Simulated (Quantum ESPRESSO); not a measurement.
# Sc3InB (Pm-3m): the B K absorption edge, part 2 of 4

Aim: the near-edge shape at the B K edge of Sc3InB (Pm-3m), and what the core hole does to it.

Quantum ESPRESSO 7.5; X-ray absorption near-edge structure, plane-wave PAW PBEsol, one-electron final states by a Lanczos continued fraction.

So far. Step 2 (Ground state of the crystal): The mesh shows no gap, so the system is treated as a metal and the core electron is put at the Fermi level (neutral cell). Step 3 (Spectrum without a core hole, B atom 5): Main maxima below 24 eV (height): 0.3 eV (0.44), 5.9 eV (1.76), 8.3 eV (1.31), 9.5 eV (1.27), 11.1 eV (1.11), 14.4 eV (1.98) and 23.4 eV (1.19). A K edge sees empty p states on the absorber.

## (6) The atom with a core hole

Level of this step: all-electron atom with a core hole and its PAW potential, PBEsol, scalar-relativistic (Quantum ESPRESSO).

The frozen core must hold the hole, so the absorber gets a data set of its own.

File B.pbesol-n-kjpaw-1sch.ld1.in:

```
&input
   title='B', zed=5., rel=1, iswitch=3, dft='PBESOL',
   config='1s1 2s2 2p1'
/
&inputp
   file_pseudopw='B.pbesol-n-kjpaw-1sch.UPF', author='',
   lpaw=.true.,
   pseudotype=3,
   lloc=-1,
   rcloc=1.2,
   which_augfun='PSQ',
   rmatch_augfun_nc=.true.,
   nlcc=.true.,
   new_core_ps=.true.,
   rcore=0.9,
   tm=.true.,
   zval=4,
   lgipaw_reconstruction=.true., use_paw_as_gipaw=.true.
/
4
2S  1  0  2.00  0.00  1.00  1.20  0.0
2S  1  0  0.00  3.00  1.00  1.20  0.0
2P  2  1  1.00  0.00  1.00  1.40  0.0
2P  2  1  0.00  1.50  1.00  1.40  0.0
```

Launch:

```console
$ ld1.x < B.pbesol-n-kjpaw-1sch.ld1.in > B.pbesol-n-kjpaw-1sch.ld1.out
```

Output:

```text
     [... banner and references ...]
PAW data will be used for GIPAW calculation
     --------------------------- All-electron run ----------------------------

     B
     scalar relativistic calculation

     atomic number is  5.00
     dft =PBESOL   lsd =0 sic =0 latt =0  beta=0.20 tr2=1.0E-14
     Exchange-correlation= PBESOL
                           (   1   4  10   8   0   0   0)
     mesh =1059 r(mesh) = 101.04461 a.u. xmin = -7.00 dx = 0.01250
     1 Ry =  13.60569312 eV, c = 137.03599908

     n l     nl                  e(Ry)          e(Ha)          e(eV)
     1 0     1S 1( 1.00)       -17.1393        -8.5696      -233.1918
     2 0     2S 1( 2.00)        -1.7340        -0.8670       -23.5918
     2 1     2P 1( 1.00)        -1.2922        -0.6461       -17.5816

     final scf error:  4.8E-16 reached in  19 iterations

     Etot =     -33.808005 Ry,     -16.904002 Ha,    -459.981338 eV

     Ekin =      33.644927 Ry,      16.822463 Ha,     457.762550 eV
     Encl =     -76.024368 Ry,     -38.012184 Ha,   -1034.364222 eV
     Eh   =      13.272200 Ry,       6.636100 Ha,     180.577484 eV
     Exc  =      -4.700764 Ry,      -2.350382 Ha,     -63.957150 eV

     normalization and overlap integrals

     s(1S/1S) =  1.000000  <r> =   0.3102  <r2> =    0.1296  r(max) =   0.2025
     s(1S/2S) = -0.000100
     s(2S/2S) =  1.000000  <r> =   1.5715  <r2> =    2.9313  r(max) =   1.2720
     s(2P/2P) =  1.000000  <r> =   1.5003  <r2> =    2.8043  r(max) =   1.1225

     ------------------------ End of All-electron run ------------------------

     --------------------- Generating PAW atomic setup --------------------

      Generating local potential from pseudized AE potential:
      Matching radius rcloc =   1.2000

[...]
(   1   4  10   8   0   0   0)
     mesh =1059 r(mesh) = 101.04461 a.u. xmin = -7.00 dx = 0.01250
     1 Ry =  13.60569312 eV, c = 137.03599908

     n l     nl                  e(Ry)          e(Ha)          e(eV)
[...]
final scf error:  4.8E-16 reached in  19 iterations

     Etot =     -33.808005 Ry,     -16.904002 Ha,    -459.981338 eV

     Ekin =      33.644927 Ry,      16.822463 Ha,     457.762550 eV
     Encl =     -76.024368 Ry,     -38.012184 Ha,   -1034.364222 eV
     Eh   =      13.272200 Ry,       6.636100 Ha,     180.577484 eV
     Exc  =      -4.700764 Ry,      -2.350382 Ha,     -63.957150 eV

     normalization and overlap integrals

     s(1S/1S) =  1.000000  <r> =   0.3102  <r2> =    0.1296  r(max) =   0.2025
     s(1S/2S) = -0.000100
     s(2S/2S) =  1.000000  <r> =   1.5715  <r2> =    2.9313  r(max) =   1.2720
     s(2P/2P) =  1.000000  <r> =   1.5003  <r2> =    2.8043  r(max) =   1.1225

     ------------------------ End of All-electron run ------------------------

     ---------------------- Testing the pseudopotential ----------------------

     B
     scalar relativistic calculation

     atomic number is  5.00   valence charge is  4.00
     dft = SLA  PW   PSX  PSC   lsd =0 sic =0 latt =0  beta=0.20 tr2=1.0E-14
     mesh =1059 r(mesh) = 101.04461 xmin = -7.00 dx = 0.01250

     n l     nl             e AE (Ry)        e PS (Ry)    De AE-PS (Ry)
     1 0     2S   1( 2.00)       -1.73397       -1.73398        0.00001
     2 1     2P   1( 1.00)       -1.29222       -1.29223        0.00001

     eps = 4.2E-15  iter =  3

     Etot =     -33.808005 Ry,     -16.904002 Ha,    -459.981338 eV
     Etotps =   -11.855325 Ry,      -5.927662 Ha,    -161.299912 eV

     Ekin =       9.771986 Ry,       4.885993 Ha,     132.954640 eV
     Encl =     -22.204283 Ry,     -11.102141 Ha,    -302.104660 eV
     Ehrt =       5.277734 Ry,       2.638867 Ha,      71.807231 eV
     Ecxc =      -4.700762 Ry,      -2.350381 Ha,     -63.957124 eV
     (Ecc =      -0.186511 Ry,      -0.093256 Ha,      -2.537616 eV)

     ---------------------- End of pseudopotential test ----------------------
```

Wall time 0.63 s (1 MPI rank of Arm Neoverse V1, shared host); peak memory 0.12 GiB.

## (7) Supercell with XCH, B atom 5

The holes are 6.4 Å apart. The excited electron is kept in the cell, where it fills the lowest empty states and screens the hole.

File scf.in:

```
&control
   calculation='scf', prefix='x', pseudo_dir='../pp', outdir='tmp', tprnfor=.true.
/
&system
   ibrav=0, nat=10, ntyp=4, nbnd=61
   ecutwfc=56, ecutrho=450
   occupations='smearing', smearing='mv', degauss=0.015
/
&electrons
   conv_thr=1.0e-07, electron_maxstep=120
   mixing_beta=0.5
/
ATOMIC_SPECIES
In 1.0 In.pbesol-dn-kjpaw.UPF
Sc 1.0 Sc.pbesol-spn-kjpaw.UPF
B0 1.0 B.pbesol-n-kjpaw-1sch.UPF
B 1.0 B.pbesol-n-kjpaw.UPF
CELL_PARAMETERS angstrom
  4.56000000 0.00000000 4.56000000
  0.00000000 4.56000000 4.56000000
  -4.56000000 0.00000000 4.56000000
ATOMIC_POSITIONS crystal
In   0.00000000 0.00000000 0.00000000
In   0.50000000 0.00000000 0.50000000
Sc   0.00000000 0.50000000 0.50000000
Sc   0.50000000 0.50000000 0.00000000
Sc   0.50000000 0.00000000 0.00000000
Sc   0.00000000 0.00000000 0.50000000
Sc   0.00000000 0.50000000 0.00000000
Sc   0.50000000 0.50000000 0.50000000
B0   0.25000000 0.50000000 0.75000000
B    0.75000000 0.50000000 0.25000000
K_POINTS automatic
6 6 6 0 0 0
```

Launch:

```console
$ OMP_NUM_THREADS=1 mpirun --oversubscribe --bind-to none -np 4 pw.x -nk 4 -in scf.in > scf.out
```

Output:

```text
     [... banner and references ...]
[banner, memory and clock lines left out]
using ibrav=0 with symmetry is DISCOURAGED, use correct ibrav instead

     G-vector sticks info

     bravais-lattice index     =            0
     lattice parameter (alat)  =      12.1865  a.u.
     unit-cell volume          =    1279.7382 (a.u.)^3
     number of atoms/cell      =           10
     number of atomic types    =            4
     number of electrons       =        99.00
     number of Kohn-Sham states=           61
     kinetic-energy cutoff     =      56.0000  Ry
     charge density cutoff     =     450.0000  Ry
     scf convergence threshold =      1.0E-07
     mixing beta               =       0.5000
     number of iterations used =            8  plain     mixing
     Exchange-correlation= SLA  PW   PSX  PSC
                           (   1   4  10   8   0   0   0)

     celldm(1)=  12.186492  celldm(2)=   0.000000  celldm(3)=   0.000000
     celldm(4)=   0.000000  celldm(5)=   0.000000  celldm(6)=   0.000000

     crystal axes: (cart. coord. in units of alat)
               a(1) = (   0.707107   0.000000   0.707107 )
               a(2) = (   0.000000   0.707107   0.707107 )
               a(3) = (  -0.707107   0.000000   0.707107 )

     reciprocal axes: (cart. coord. in units 2 pi/alat)
               b(1) = (  0.707107 -0.707107  0.707107 )
               b(2) = (  0.000000  1.414214 -0.000000 )
               b(3) = ( -0.707107 -0.707107  0.707107 )

     PseudoPot. #1 for In:     Pseudo is Projector augmented-wave + core cor, Zval = 13.0

     PseudoPot. #2 for Sc:     Pseudo is Projector augmented-wave + core cor, Zval = 11.0

[...]
k = 0.0000 0.0000 0.0000 (  9185 PWs)   bands (ev):

   -38.3497 -38.2994 -38.2994 -38.2994 -38.2747 -38.2747 -17.2709 -17.2416
   -17.2416 -17.2416 -17.2233 -17.2233 -17.2233 -17.0751 -17.0751 -17.0751
   -16.9736 -16.9736 -16.9736 -16.8462 -16.8462 -16.8462 -16.7763 -16.7763
    -3.0011  -3.0011  -3.0011  -2.9934  -2.9934  -2.9880  -2.9880  -2.9880
    -2.9483  -2.9483   2.0529   4.3975   5.6218   5.7143   7.1674   7.1674
     7.1674   9.5758   9.5758   9.5758   9.8549   9.8549   9.8549  10.2472
    10.2472  10.6113  10.6113  10.6113  12.0654  12.0654  12.0654  12.2621
    12.2622  12.2622  13.3598  13.3604  13.3607

     [... bands of 15 further k-points ...]

     the Fermi energy is    10.2505 ev

!    total energy              =   -1766.66821382 Ry
     total all-electron energy =    -32761.475486 Ry
     estimated scf accuracy    <       0.00000006 Ry
     smearing contrib. (-TS)   =       0.00637257 Ry
     internal energy E=F+TS    =   -1766.67458640 Ry

     The total energy is F=E-TS. E is the sum of the following terms:
     one-electron contribution =    -252.12395612 Ry
     hartree contribution      =     176.69147970 Ry
     xc contribution           =    -202.20445406 Ry
     ewald contribution        =    -594.74103399 Ry
     one-center paw contrib.   =    -894.29662192 Ry

     convergence has been achieved in  19 iterations

     negative rho (up, down):  6.583E-04 0.000E+00

     Forces acting on atoms (cartesian axes, Ry/au):

     atom    1 type  1   force =    -0.00000000    0.00000000   -0.00000000
     atom    2 type  1   force =    -0.00000000    0.00000000    0.00000000
     atom    3 type  2   force =     0.00000000    0.00000000    0.01899850
[...]
atom    9 type  3   force =     0.00000000   -0.00000000    0.00000000
     atom   10 type  4   force =     0.00000000    0.00000000   -0.00000000

     Total force =     0.046537     Total SCF correction =     0.000175

     XML data file, charge density, pseudopotentials, collected wavefunctions
```

Wall time 2.7 min (4 MPI ranks); peak memory 0.4 GiB.

Energy with the hole: -445742.582 eV, cores included.

## (8) Spectrum with XCH, B atom 5

The Lanczos recursion gives the spectrum without computing empty bands; each polarisation needs a run of its own on the full k mesh. xe0 is set between filled and empty states, and states below it are cut, here at the Fermi level, which holds the excited electron. The file of filecore holds the core orbital, taken from the hole-free data set.

File xspectra.in:

```
&input_xspectra
   calculation='xanes_dipole', edge='K'
   prefix='x', outdir='tmp', xiabs=3, xe0=10.2505
   xonly_plot=.false., x_save_file='xanes.sav'
   xniter=3000, xcheck_conv=20, xerror=0.005
   xcoordcrys=.false., xepsilon(1)=1, xepsilon(2)=0, xepsilon(3)=0
/
&plot
   xnepoint=413, xemin=-10, xemax=45, terminator=.true., cut_occ_states=.true.
   xgamma=0.4
/
&pseudos
   filecore='../B.wfc'
/
&cut_occ
   cut_desmooth=0.1, cut_stepl=0.05, cut_stepu=0.05, cut_ierror=1e-5
/
7 7 7 0 0 0
```

Launch:

```console
$ OMP_NUM_THREADS=1 mpirun --oversubscribe --bind-to none -np 4 xspectra.x -nk 4 -in xspectra.in > xspectra.out
```

Output:

```text
     [... banner and references ...]
Reading input_file

     calculation: xanes_dipole

     xepsilon  [cartesian coordinates]:   1.000000   0.000000   0.000000

     xonly_plot: FALSE
        => complete calculation: Lanczos + spectrum plot

     filecore (core-wavefunction file): ../B.wfc

     main plot parameters:
        cut_occ_states: TRUE
        gamma_mode:  constant
        -> using xgamma [eV]:  0.40
        xemin [eV]: -10.00
        xemax [eV]:  45.00
        xnepoint:  413
        xe0 [eV]:  10.250500 (energy zero read in input file)

     WARNING: variable ef_r is obsolete

                      Reading SCF save directory: x.save

     tmp/x.save/

     Exchange-correlation= PBESOL
                           (   1   4  10   8   0   0   0)

     G-vector sticks info

     negative rho (up, down):  6.583E-04 0.000E+00

                           Getting the Fermi energy

     From SCF save directory:
        ehomo [eV]:   10.6113 (highest occupied level)
        elumo [eV]:   10.6781 (lowest occupied level)
        ef    [eV]:   10.6113

     -> ef (in eV) will be written in x_save_file

                           Energy zero of the spectrum

     -> ef will NOT be used as energy zero of the spectrum
       (because xe0 read in input file)

     G-vector sticks info

     bravais-lattice index     =            0
     lattice parameter (alat)  =      12.1865  a.u.
     unit-cell volume          =    1279.7382 (a.u.)^3
     number of atoms/cell      =           10
     number of atomic types    =            4
     number of electrons       =        99.00
     number of Kohn-Sham states=           61
     kinetic-energy cutoff     =      56.0000  Ry
     charge density cutoff     =     450.0000  Ry
     Exchange-correlation= PBESOL
                           (   1   4  10   8   0   0   0)

     celldm(1)=  12.186492  celldm(2)=   0.000000  celldm(3)=   0.000000
     celldm(4)=   0.000000  celldm(5)=   0.000000  celldm(6)=   0.000000

     crystal axes: (cart. coord. in units of alat)
               a(1) = (   0.707107   0.000000   0.707107 )
               a(2) = (   0.000000   0.707107   0.707107 )
               a(3) = (  -0.707107   0.000000   0.707107 )

     reciprocal axes: (cart. coord. in units 2 pi/alat)
               b(1) = (  0.707107 -0.707107  0.707107 )
               b(2) = (  0.000000  1.414214 -0.000000 )
               b(3) = ( -0.707107 -0.707107  0.707107 )

     PseudoPot. #1 for In:     Pseudo is Projector augmented-wave + core cor, Zval = 13.0

     PseudoPot. #2 for Sc:     Pseudo is Projector augmented-wave + core cor, Zval = 11.0

     ../pp/B.pbesol-n-kjpaw-1sch.UPF
     Pseudo is Projector augmented-wave + core cor, Zval =  4.0
     Shape of augmentation charge: PSQ
     Using radial grid of 1059 points,  4 beta functions with:
                l(1) =   0
                l(2) =   0
                l(3) =   1
                l(4) =   1
     Q(r) pseudized with 0 coefficients

     ../pp/B.pbesol-n-kjpaw.UPF
     Pseudo is Projector augmented-wave + core cor, Zval =  3.0
     Shape of augmentation charge: PSQ
     Using radial grid of 1059 points,  4 beta functions with:
                l(1) =   0
                l(2) =   0
                l(3) =   1
                l(4) =   1
     Q(r) pseudized with 0 coefficients

     atomic species   valence    mass     pseudopotential
     In               13.00     1.00000     In( 1.00)
     Sc               11.00     1.00000     Sc( 1.00)
     B0                4.00     1.00000     B ( 1.00)
     B                 3.00     1.00000     B ( 1.00)

     48 Sym. Ops., with inversion, found

   Cartesian axes

     site n.     atom                  positions (alat units)
         1        In     tau(   1) = (   0.0000000   0.0000000   0.0000000  )
         2        In     tau(   2) = (   0.0000000   0.0000000   0.7071068  )
         3        Sc     tau(   3) = (  -0.3535534   0.3535534   0.7071068  )
         4        Sc     tau(   4) = (   0.3535534   0.3535534   0.7071068  )
[...]
7        Sc     tau(   7) = (   0.0000000   0.3535534   0.3535534  )
         8        Sc     tau(   8) = (   0.0000000   0.3535534   1.0606602  )
         9        B0     tau(   9) = (  -0.3535534   0.3535534   1.0606602  )
        10        B      tau(  10) = (   0.3535534   0.3535534   1.0606602  )

     number of k points=   343  Marzari-Vanderbilt smearing, width (Ry)=  0.0150

     Number of k-points >= 100: set verbosity='high' to print them.

     Dense  grid:   206407 G-vectors     FFT dimensions: (  90,  90,  90)

     Smooth grid:    72377 G-vectors     FFT dimensions: (  60,  60,  60)

     The potential is recalculated from file :
     tmp/x.save/charge-density

     negative rho (up, down):  6.583E-04 0.000E+00
     Starting wfcs are   86 atomic wfcs
     Checking if some PAW data can be deallocated...

               Reading core wavefunction file for the absorbing atom

     ../B.wfc successfully read

                              Attributing the PAW radii
                     for the absorbing atom [units: Bohr radius]

        PAW proj 1: r_paw(l= 0)= 1.80  (1.5*r_cut)
        PAW proj 2: r_paw(l= 0)= 1.80  (1.5*r_cut)
        PAW proj 3: r_paw(l= 1)= 2.10  (1.5*r_cut)
        PAW proj 4: r_paw(l= 1)= 2.10  (1.5*r_cut)

        NB: The calculation will not necessary use all these r_paw values.
            - For a edge in the electric-dipole approximation,
              only the r_paw(l=1) values are used.
            - For a K edge in the electric-quadrupole approximation,
              only the r_paw(l=2) values are used.

            - For a L2 or L3 edge in the electric-quadrupole approximation,

              all projectors (s, p and d) are used.

                          Starting XANES calculation
                     in the electric dipole approximation

     Method of calculation based on the Lanczos recursion algorithm
        - STEP 1: Construction of a kpoint-dependent Lanczos basis,
          in which the Hamiltonian is tridiagonal (each 'iter'
          corresponds to the calculation of one more Lanczos vector)
        - STEP 2: Calculation of the cross-section as a continued fraction
          averaged over the k-points.

     ... Begin STEP 1 ...

        Radial transition matrix element(s) used in the calculation of the
        initial vector of the Lanczos basis (|tilde{phi}_abs> normalized)
        | For PAW proj. (l=1) #1: radial matrix element =   0.295362138
        | For PAW proj. (l=1) #2: radial matrix element =   0.369039311

NB: the    86 k-point are not all listed below because npool=  4
        |-------------------------------------------------------------
        ! k-point #     1:  ( 0.0000,  0.0000,  0.0000),  0.0058,   1
        |-------------------------------------------------------------
 okvan= T
        |   Norm of the initial Lanczos vector: 0.20674428E+00
        |   Estimated error at iter     20:   1.00533036
        |   Estimated error at iter     40:   0.53222606
        |   Estimated error at iter     60:   0.62181131
        |   Estimated error at iter     80:   0.18777068
        |   Estimated error at iter    100:   0.17145886
[...]
!   => CONVERGED at iter    180 with error=  0.00169559
        |-------------------------------------------------------------
        ! k-point #     2:  (-0.1010, -0.1010,  0.1010),  0.0058,   1
        |-------------------------------------------------------------
 okvan= T
        |   Norm of the initial Lanczos vector: 0.20673832E+00
[...]
!   => CONVERGED at iter    500 with error=  0.00469720
        |-------------------------------------------------------------
     [... 83 further k-points ...]
        ! k-point #    86:  ( 0.0000,  0.8081,  0.2020),  0.0058,   1
        |-------------------------------------------------------------
 okvan= T
        |   Norm of the initial Lanczos vector: 0.20673756E+00
[...]
|   Estimated error at iter    440:   0.00501911
        |   Estimated error at iter    460:   0.00819506
        |   Estimated error at iter    480:   0.00673931
        !   => CONVERGED at iter    500 with error=  0.00354528

     Results of STEP 1 successfully written in x_save_file
     x_save_file name:
     ->  xanes.sav
     x_save_file version:  2

     ... End STEP 1 ...

     ... Begin STEP 2 ...

     The spectrum is calculated using the following parameters:
        xe0 [eV]:   10.2505
        the occupied states are elimintate from the spectrum
        xemin [eV]: -10.00
        xemax [eV]:  45.00
        xnepoint:  413
        constant broadening parameter [eV]:    0.400
        Core level energy [eV]:  -188.0
         (from electron binding energy of neutral atoms in X-ray data booklet)

     Cross-section successfully written in xanes.dat

     ... End STEP 2 ...

                                END JOB XSpectra
```

It took 8.4 min on 4 MPI ranks; peak memory 0.29 GiB.

The B K spectrum, B atom 5, excited-electron core hole (neutral cell) (energy from the energy zero of the input (xe0, at the border of filled and empty states); intensity scaled to a mean of 1 over the first 20 eV; the points at xe0, where the cut of filled states can leave a spike, are interpolated):

| E (eV) | intensity |
| --- | --- |
| -2.0 | 0.04 |
| -1.4 | 0.05 |
| -0.8 | 0.08 |
| -0.2 | 0.16 |
| 0.4 | 0.25 |
| 1.0 | 0.32 |
| 1.6 | 0.57 |
| 2.2 | 0.98 |
| 2.8 | 0.72 |
| 3.4 | 0.61 |
| 4.0 | 0.93 |
| 4.6 | 1.50 |
| 5.2 | 2.29 |
| 5.8 | 1.64 |
| 6.4 | 1.28 |
| 7.0 | 1.21 |
| 7.6 | 1.11 |
| 8.2 | 1.23 |
| 8.8 | 1.25 |
| 9.4 | 1.26 |
| 10.0 | 1.35 |
| 10.6 | 1.09 |
| 11.2 | 0.94 |
| 11.8 | 1.01 |
| 12.4 | 1.26 |
| 13.0 | 1.54 |
| 13.6 | 1.78 |
| 14.2 | 1.35 |
| 14.8 | 0.85 |
| 15.4 | 0.58 |
| 16.0 | 0.48 |
| 16.6 | 0.44 |
| 17.2 | 0.57 |
| 17.8 | 0.62 |
| 18.4 | 0.78 |
| 19.0 | 0.86 |
| 19.6 | 0.64 |
| 20.2 | 0.56 |
| 20.8 | 0.65 |
| 21.4 | 0.78 |
| 22.0 | 0.96 |
| 22.6 | 1.02 |
| 23.2 | 0.91 |
| 23.8 | 0.74 |
| 24.4 | 0.76 |
| 25.0 | 0.72 |
| 25.6 | 0.68 |
| 26.2 | 0.67 |
| 26.8 | 0.77 |
| 27.4 | 0.96 |
| 28.0 | 1.05 |
| 28.6 | 0.83 |
| 29.2 | 0.76 |
| 29.8 | 0.62 |
| 30.4 | 0.64 |
| 31.0 | 0.72 |
| 31.6 | 0.86 |

Main maxima below 24 eV (height): 2.1 eV (1.00), 5.4 eV (2.32), 8.7 eV (1.27), 9.9 eV (1.39), 13.5 eV (1.78) and 22.6 eV (1.02). 

The total-energy difference is 189.34 eV. One term is added: -5.59 eV, since the hole is spin-paired here and a spin-polarised one costs that much less in the free atom (computed apart). The photon energy is then 183.75 eV. The functional leaves an error in such absolute values: in the free atom PBEsol prices this hole 1.2 eV below PBE (computed apart), and PBE is itself good to a few eV.

[end of part 2 of 4]

[Banner, clock and machine lines of the logs are left out without a mark of their own.]

[Logs are printed without paths, hosts, clocks, repeated set-up lines and the standing remarks that a program may print on its own settings, such as how far it seeks lower states.]

[Hosts, paths, dates, database ids (printed as entryN), source tags and the programs' standing remarks are cut or masked in the printed files.]

[Lists of maxima count a maximum above −3 eV only where it reaches 4 % of the highest in the window and stands out from its surroundings by 2 % of it (1.5 % where it reaches 55 %); shoulders and weaker maxima are passed over, and of the rest the first, up to two pre-edge ones and the few strongest are named.]
